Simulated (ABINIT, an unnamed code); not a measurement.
## A GW run on H6PbCNCl3 (Pm) in ABINIT, with inputs changed

What do changed inputs do to GW on H6PbCNCl3 (Pm)?

Program: ABINIT 10.8.3. Level of theory: PBEsol and many-body steps on it, plane waves. Results are calculated unless marked as measured.

## Step 1: The starting structure

Symmetry: Pm, No. 6, monoclinic system. Conventional cell: a = 5.753 Å, b = 5.765 Å, c = 5.855 Å, α = 90.00°, β = 90.03°, γ = 90.00°. H has 1 C at 1.09 Å nearest. H has 1 N at 1.04 Å nearest. Nearest to H lie 1 N at 1.04 Å. Nearest to Pb lie 6 Cl at 2.88 to 2.99 Å. Nearest to C lie 3 H at 1.09 Å and 1 N at 1.49 Å. Farther neighbours and most contacts between anions are not listed.

The cell and positions are those that the Materials Project relaxed with its own functionals (PBE, PBE+U or r2SCAN), kept fixed. Spin-orbit coupling is left out unless a step names it.

## Step 2: Screening, 2×2×2 mesh, 167 bands, screening to 114.3 eV

This step: ABINIT 10.8.3; RPA screening on PBEsol, plane waves, norm-conserving pseudopotentials.

The RPA dielectric matrix is built and inverted for each q.

Contents of run.abi:

```
acell 3*1.0 Angstrom
rprim 
  5.752832000000 0.000000000000 0.000000000000
  0.000000000000 5.764671000000 0.000000000000
  -0.002604000000 0.000000000000 5.855201000000
ntypat 5
znucl 1 82 6 7 17
natom 12
typat 1 1 1 1 1 1 2 3 4 5 5 5
xred 
  0.879476000000 0.500000000000 0.790423000000
  0.813252000000 0.344072000000 0.047387000000
  0.813252000000 0.655928000000 0.047387000000
  0.229661000000 0.354316000000 0.978538000000
  0.229661000000 0.645684000000 0.978538000000
  0.170957000000 0.500000000000 0.216412000000
  0.473988000000 0.000000000000 0.483874000000
  0.894268000000 0.500000000000 0.976848000000
  0.144932000000 0.500000000000 0.040731000000
  0.427891000000 0.000000000000 0.975558000000
  0.429192000000 0.500000000000 0.520036000000
  0.971826000000 0.000000000000 0.439660000000
pp_dirpath "pseudos"
pseudos "H.upf, Pb.upf, C.upf, N.upf, Cl.upf"
ecut 37
ngkpt 2 2 2
nshiftk 1
shiftk 0 0 0
kptopt 1
chksymbreak 0
istwfk *1
occopt 1
irdwfk 1
optdriver 3
nband 167
ecuteps 4.2
inclvkb 2
awtr 1
symchi 1
indata_prefix "in"
outdata_prefix "out"
tmpdata_prefix "tmp"
```

Started as:

```bash
$ OMP_NUM_THREADS=1 mpirun -n 4 abinit run.abi > log
```

Output:

```text
.Version 10.8.3 of ABINIT. v10.8.2 released Aug 2026.

 Symmetries : space group Pm (#  6); Bravais mP (primitive monocl.)
[... echo of the input left out ...]
== DATASET  1 ==================================================================
-   mpi_nproc: 4, omp_nthreads: 1 (-1 if OMP is not activated)

--- !DatasetInfo
iteration_state: {dtset: 1, }
dimensions: {natom: 12, nkpt: 8, mband: 167, nsppol: 1, nspinor: 1, nspden: 1, mpw: 14134, }
cutoff_energies: {ecut:  37.0, pawecutdg:  -1.0, }
electrons: {nelect:   5.80000000E+01, charge:   0.00000000E+00, occopt:   1.00000000E+00, tsmear:   1.00000000E-02, }

 SCREENING: Calculation of the susceptibility and dielectric matrices

 Based on a program developped by R.W. Godby, V. Olevano, G. Onida, and L. Reining.
 Incorporated in ABINIT by V. Olevano, G.-M. Rignanese, and M. Torrent.
.Using double precision arithmetic ; gwpc =  8

[... cell and pseudopotentials left out ...]
--------------------------------------------------------------------------------

 ==== K-mesh for the wavefunctions ====
 Number of points in the irreducible wedge :     8
[... list of points left out ...]
 Together with  2 symmetry operations and time-reversal symmetry
 yields     8 points in the full Brillouin Zone.

 ==== Q-mesh for the screening function ====
 Number of points in the irreducible wedge :     8
[... list of points left out ...]
 Together with  2 symmetry operations and time-reversal symmetry
 yields     8 points in the full Brillouin Zone.

 setmesh: FFT mesh size selected  =    40x   40x   45
          total number of points  =        72000

 vcoul_init : cutoff-mode = AUXILIARY_FUNCTION
 q-points for optical limit:   1
     1)      0.000010    0.000020    0.000030

- screening: taking advantage of time-reversal symmetry
- Maximum band index for partially occupied states nbvw = 29
- Remaining bands to be divided among processors   nbcw = 138
- Number of bands treated by each node ~34

 Number of electrons calculated from density =   58.0000; Expected =   58.0000
 average of density, n =  0.044262
 r_s =    1.7537
 omega_plasma =   20.2942 [eV]

 calculating chi0 at frequencies [eV] :
  1    0.000000E+00    0.000000E+00
  2    0.000000E+00    2.029422E+01

--------------------------------------------------------------------------------
  q-point number  1        q = ( 0.000000, 0.000000, 0.000000) [r.l.u.]
--------------------------------------------------------------------------------
[... chi0 elements left out ...]
 For q-point:  0.000010 0.000020 0.000030
  dielectric constant =   4.8738
  dielectric constant without local fields =   5.5886

  Average fulfillment of the sum rule on Im[epsilon] for q-point    1 :     60.50  [%]
[... wings left out ...]
  q-point number  2        q = ( 0.500000, 0.000000, 0.000000) [r.l.u.]
--------------------------------------------------------------------------------
[... chi0 elements left out ...]
  Average fulfillment of the sum rule on Im[epsilon] for q-point    2 :     66.87  [%]

 [... 6 further q-points ...]
```

It took 3.6 min on 4 MPI ranks of Arm Neoverse V1, shared host; peak memory 3.6 GiB; 15 min of CPU time.

This step gave:

```yaml
eps_infinity_with_local_fields_on_this_mesh_along_the_program_s_q_direction: 4.874
the_same_without_local_fields: 5.589
plasma_frequency: 20.29 eV
plane_waves_in_the_screening_matrix: 523
```

Local fields lower ε∞ by 13 %. On a Γ-centred mesh this coarse the value itself is usually too large, while a short band sum pulls it down.

## Step 3: Base

The self-energy is evaluated for the states that the input lists, and the levels follow from it, in one-shot runs by the linearised quasiparticle equation.

This step: G0W0 on PBEsol, plane waves, norm-conserving pseudopotentials.

Edit run.abi of step 2 so:

```diff
@@ -33,8 +33,17 @@
 irdwfk 1
-optdriver 3
+optdriver 4
 nband 167
+gwcalctyp 0
+ecutsigx 37
+symsigma 1
+nkptgw 2
+kptgw 
+  0.5000000000 0.5000000000 0.5000000000
+  0.0000000000 0.0000000000 0.0000000000
+bdgw 
+  28 31
+  28 31
 ecuteps 4.2
-inclvkb 2
-awtr 1
-symchi 1
+irdscr 1
+ppmodel 1
 indata_prefix "in"
```

Output:

```text
.Version 10.8.3 of ABINIT. v10.8.2 released Aug 2026.

 Symmetries : space group Pm (#  6); Bravais mP (primitive monocl.)
[... echo of the input left out ...]
== DATASET  1 ==================================================================
-   mpi_nproc: 4, omp_nthreads: 1 (-1 if OMP is not activated)

--- !DatasetInfo
iteration_state: {dtset: 1, }
dimensions: {natom: 12, nkpt: 8, mband: 167, nsppol: 1, nspinor: 1, nspden: 1, mpw: 14134, }
cutoff_energies: {ecut:  37.0, pawecutdg:  -1.0, }
electrons: {nelect:   5.80000000E+01, charge:   0.00000000E+00, occopt:   1.00000000E+00, tsmear:   1.00000000E-02, }

 SIGMA: Calculation of the GW corrections

 Based on a program developped by R.W. Godby, V. Olevano, G. Onida, and L. Reining.
 Incorporated in ABINIT by V. Olevano, G.-M. Rignanese, and M. Torrent.
.Using double precision arithmetic ; gwpc =  8

[... cell and pseudopotentials left out ...]
--------------------------------------------------------------------------------

 ==== K-mesh for the wavefunctions ====
 Number of points in the irreducible wedge :     8
[... list of points left out ...]
 Together with  2 symmetry operations and time-reversal symmetry
 yields     8 points in the full Brillouin Zone.

 ==== Q-mesh for screening function ====
 Number of points in the irreducible wedge :     8
[... list of points left out ...]
 Together with  2 symmetry operations and time-reversal symmetry
 yields     8 points in the full Brillouin Zone.

 vcoul_init : cutoff-mode = AUXILIARY_FUNCTION
 q-points for optical limit:   1
     1)      0.000010    0.000020    0.000030
 setmesh: FFT mesh size selected  =    60x   60x   64
          total number of points  =       230400

 Number of electrons calculated from density =   58.0000; Expected =   58.0000
 average of density, n =  0.044262
 r_s =    1.7537
 omega_plasma =   20.2942 [eV]

 === KS Band Gaps ===
  >>>> For spin  1
   Minimum direct gap =   2.4631 [eV], located at k-point      :   0.5000  0.5000  0.5000
   Fundamental gap    =   2.4631 [eV], Top of valence bands at :   0.5000  0.5000  0.5000
                                       Bottom of conduction at :   0.5000  0.5000  0.5000
 SIGMA fundamental parameters:
 PLASMON POLE MODEL  1
 number of plane-waves for SigmaX                14083
 number of plane-waves for SigmaC and W            523
 number of plane-waves for wavefunctions         14083
 number of bands                                   167
 number of independent spin polarizations            1
 number of spinorial components                      1
 number of k-points in IBZ                           8
 number of q-points in IBZ                           8
 number of symmetry operations                       2
 number of k-points in BZ                            8
 number of q-points in BZ                            8
 number of frequencies for dSigma/dE                 9
 frequency step for dSigma/dE [eV]                0.25
 number of omega for Sigma on real axis              0
 max omega for Sigma on real axis  [eV]           0.00
 zcut for avoiding poles [eV]                     0.10

 EPSILON^-1 parameters (SCR file):
 dimension of the eps^-1 matrix on file            523
 dimension of the eps^-1 matrix used               523
 number of plane-waves for wavefunctions         14083
 number of bands                                   167
 number of q-points in IBZ                           8
 number of frequencies                               2
 number of real frequencies                          1
 number of imag frequencies                          1

 matrix elements of self-energy operator (all in [eV])

 Perturbative Calculation

--- !SelfEnergy_ee
iteration_state: {dtset: 1, }
kpoint     : [   0.500,    0.500,    0.500, ]
spin       : 1
KS_gap     :    2.463
QP_gap     :    4.082
Delta_QP_KS:    1.619
data: !SigmaeeData |
     Band     E0 <VxcDFT>   SigX SigC(E0)      Z dSigC/dE  Sig(E)    E-E0       E
       28  -0.548 -13.932 -18.306   3.040   0.774  -0.292 -14.965  -1.033  -1.581
       29   0.627 -15.051 -17.601   1.889   0.793  -0.261 -15.575  -0.524   0.104
       30   3.091 -10.596  -6.392  -2.874   0.823  -0.215  -9.501   1.095   4.186
       31   3.113 -10.532  -6.307  -2.884   0.824  -0.213  -9.427   1.105   4.218

--- !SelfEnergy_ee
iteration_state: {dtset: 1, }
kpoint     : [   0.000,    0.000,    0.000, ]
spin       : 1
KS_gap     :    5.799
QP_gap     :    7.613
Delta_QP_KS:    1.814
data: !SigmaeeData |
     Band     E0 <VxcDFT>   SigX SigC(E0)      Z dSigC/dE  Sig(E)    E-E0       E
       28  -0.725 -13.651 -18.066   3.062   0.773  -0.294 -14.696  -1.046  -1.770
       29  -0.698 -13.665 -18.067   3.059   0.773  -0.294 -14.703  -1.039  -1.737
       30   5.101  -7.648  -3.631  -3.098   0.843  -0.186  -6.873   0.776   5.877
       31   6.045 -11.497  -6.923  -3.154   0.807  -0.239 -10.351   1.146   7.190

== END DATASET(S) ==============================================================
================================================================================

 -outvars: echo values of variables after computation  --------
           etotal      0.0000000000E+00
            nband         167
             nkpt           8
          spgroup           6
 [... the other variables as echoed above ...]

 Calculation completed.
```

Wall time 42 s (4 MPI ranks); peak memory 2.7 GiB.

Numbers from this step:

```
G0W0 gap on the points computed              : 4.082 eV
starting gap on the mesh                     : 2.463 eV
k of the valence top                         : 0.5, 0.5, 0.5
k of the conduction bottom                   : 0.5, 0.5, 0.5
Z at the valence top                         : 0.793
Z at the conduction bottom                   : 0.823
least direct G0W0 gap on the computed points : 4.082 eV
```

The gap on the mesh goes from 2.46 eV to 4.08 eV, a correction of +1.62 eV.

## Step 4: Scissors in G

Edit run.abi of step 3 so:

```diff
@@ -48,2 +48,3 @@
 ppmodel 1
+mbpt_sciss 1.0 eV
 indata_prefix "in"
```

Output:

```text
.Version 10.8.3 of ABINIT. v10.8.2 released Aug 2026.

 Symmetries : space group Pm (#  6); Bravais mP (primitive monocl.)
[... echo of the input left out ...]
== DATASET  1 ==================================================================
-   mpi_nproc: 4, omp_nthreads: 1 (-1 if OMP is not activated)

--- !DatasetInfo
iteration_state: {dtset: 1, }
dimensions: {natom: 12, nkpt: 8, mband: 167, nsppol: 1, nspinor: 1, nspden: 1, mpw: 14134, }
cutoff_energies: {ecut:  37.0, pawecutdg:  -1.0, }
electrons: {nelect:   5.80000000E+01, charge:   0.00000000E+00, occopt:   1.00000000E+00, tsmear:   1.00000000E-02, }

 SIGMA: Calculation of the GW corrections

 Based on a program developped by R.W. Godby, V. Olevano, G. Onida, and L. Reining.
 Incorporated in ABINIT by V. Olevano, G.-M. Rignanese, and M. Torrent.
.Using double precision arithmetic ; gwpc =  8

[... cell and pseudopotentials left out ...]
--------------------------------------------------------------------------------

 ==== K-mesh for the wavefunctions ====
 Number of points in the irreducible wedge :     8
[... list of points left out ...]
 Together with  2 symmetry operations and time-reversal symmetry
 yields     8 points in the full Brillouin Zone.

 ==== Q-mesh for screening function ====
 Number of points in the irreducible wedge :     8
[... list of points left out ...]
 Together with  2 symmetry operations and time-reversal symmetry
 yields     8 points in the full Brillouin Zone.

 vcoul_init : cutoff-mode = AUXILIARY_FUNCTION
 q-points for optical limit:   1
     1)      0.000010    0.000020    0.000030
 setmesh: FFT mesh size selected  =    60x   60x   64
          total number of points  =       230400

 Number of electrons calculated from density =   58.0000; Expected =   58.0000
[...]
max omega for Sigma on real axis  [eV]           0.00
 zcut for avoiding poles [eV]                     0.10
 scissor energy [eV]                              1.00

 EPSILON^-1 parameters (SCR file):
 dimension of the eps^-1 matrix on file            523
 dimension of the eps^-1 matrix used               523
 number of plane-waves for wavefunctions         14083
 number of bands                                   167
 number of q-points in IBZ                           8
 number of frequencies                               2
 number of real frequencies                          1
 number of imag frequencies                          1

 matrix elements of self-energy operator (all in [eV])

 Perturbative Calculation

--- !SelfEnergy_ee
iteration_state: {dtset: 1, }
kpoint     : [   0.500,    0.500,    0.500, ]
spin       : 1
KS_gap     :    2.463
QP_gap     :    4.188
Delta_QP_KS:    1.725
data: !SigmaeeData |
     Band     E0 <VxcDFT>   SigX SigC(E0)      Z dSigC/dE  Sig(E)    E-E0       E
       28  -0.548 -13.932 -18.306   3.084   0.775  -0.290 -14.933  -1.000  -1.549
       29   0.627 -15.051 -17.601   1.947   0.795  -0.257 -15.530  -0.479   0.149
       30   3.091 -10.596  -6.392  -2.906   0.825  -0.213  -9.350   1.246   4.337
[...]
--- !SelfEnergy_ee
iteration_state: {dtset: 1, }
kpoint     : [   0.000,    0.000,    0.000, ]
spin       : 1
KS_gap     :    5.799
QP_gap     :    7.726
Delta_QP_KS:    1.927
data: !SigmaeeData |
     Band     E0 <VxcDFT>   SigX SigC(E0)      Z dSigC/dE  Sig(E)    E-E0       E
[...]
30   5.101  -7.648  -3.631  -3.112   0.844  -0.185  -6.728   0.920   6.021
       31   6.045 -11.497  -6.923  -3.185   0.808  -0.237 -10.182   1.315   7.359

== END DATASET(S) ==============================================================
================================================================================

 -outvars: echo values of variables after computation  --------
           etotal      0.0000000000E+00
            nband         167
             nkpt           8
          spgroup           6
 [... the other variables as echoed above ...]

 Calculation completed.
```

Elapsed: 42 s, on 4 MPI ranks; peak memory 2.7 GiB.

Numbers from this step:

```
G0W0 gap on the points computed              : 4.188 eV
starting gap on the mesh                     : 2.463 eV
k of the valence top                         : 0.5, 0.5, 0.5
k of the conduction bottom                   : 0.5, 0.5, 0.5
Z at the valence top                         : 0.795
Z at the conduction bottom                   : 0.825
least direct G0W0 gap on the computed points : 4.188 eV
```

(Continued in part 2 of 2.)

[Paths, hosts, dates, memory and timing lines, banners, echoed tables and standing remarks are left out of the program output.]

[Logs are printed without paths, hosts, clocks, repeated set-up lines and the standing remarks that a program may print on its own settings, such as how far it seeks lower states.]

[Runs of the session that timed out or met a known fault of the program may be left out.]

[Hosts, paths, dates, database ids (printed as entryN), source tags and the programs' standing remarks are cut or masked in the printed files.]

[G0W0 gaps are taken among the corrected bands and points alone; a level outside them can change the order at an edge.]

[Where the unnamed code stands beside ABINIT at settings called matched, ABINIT's density can come from a denser mesh and the files from another edition; pairs whose starting gaps differed by over 0.03 eV were left out, so agreement reads better than it is.]
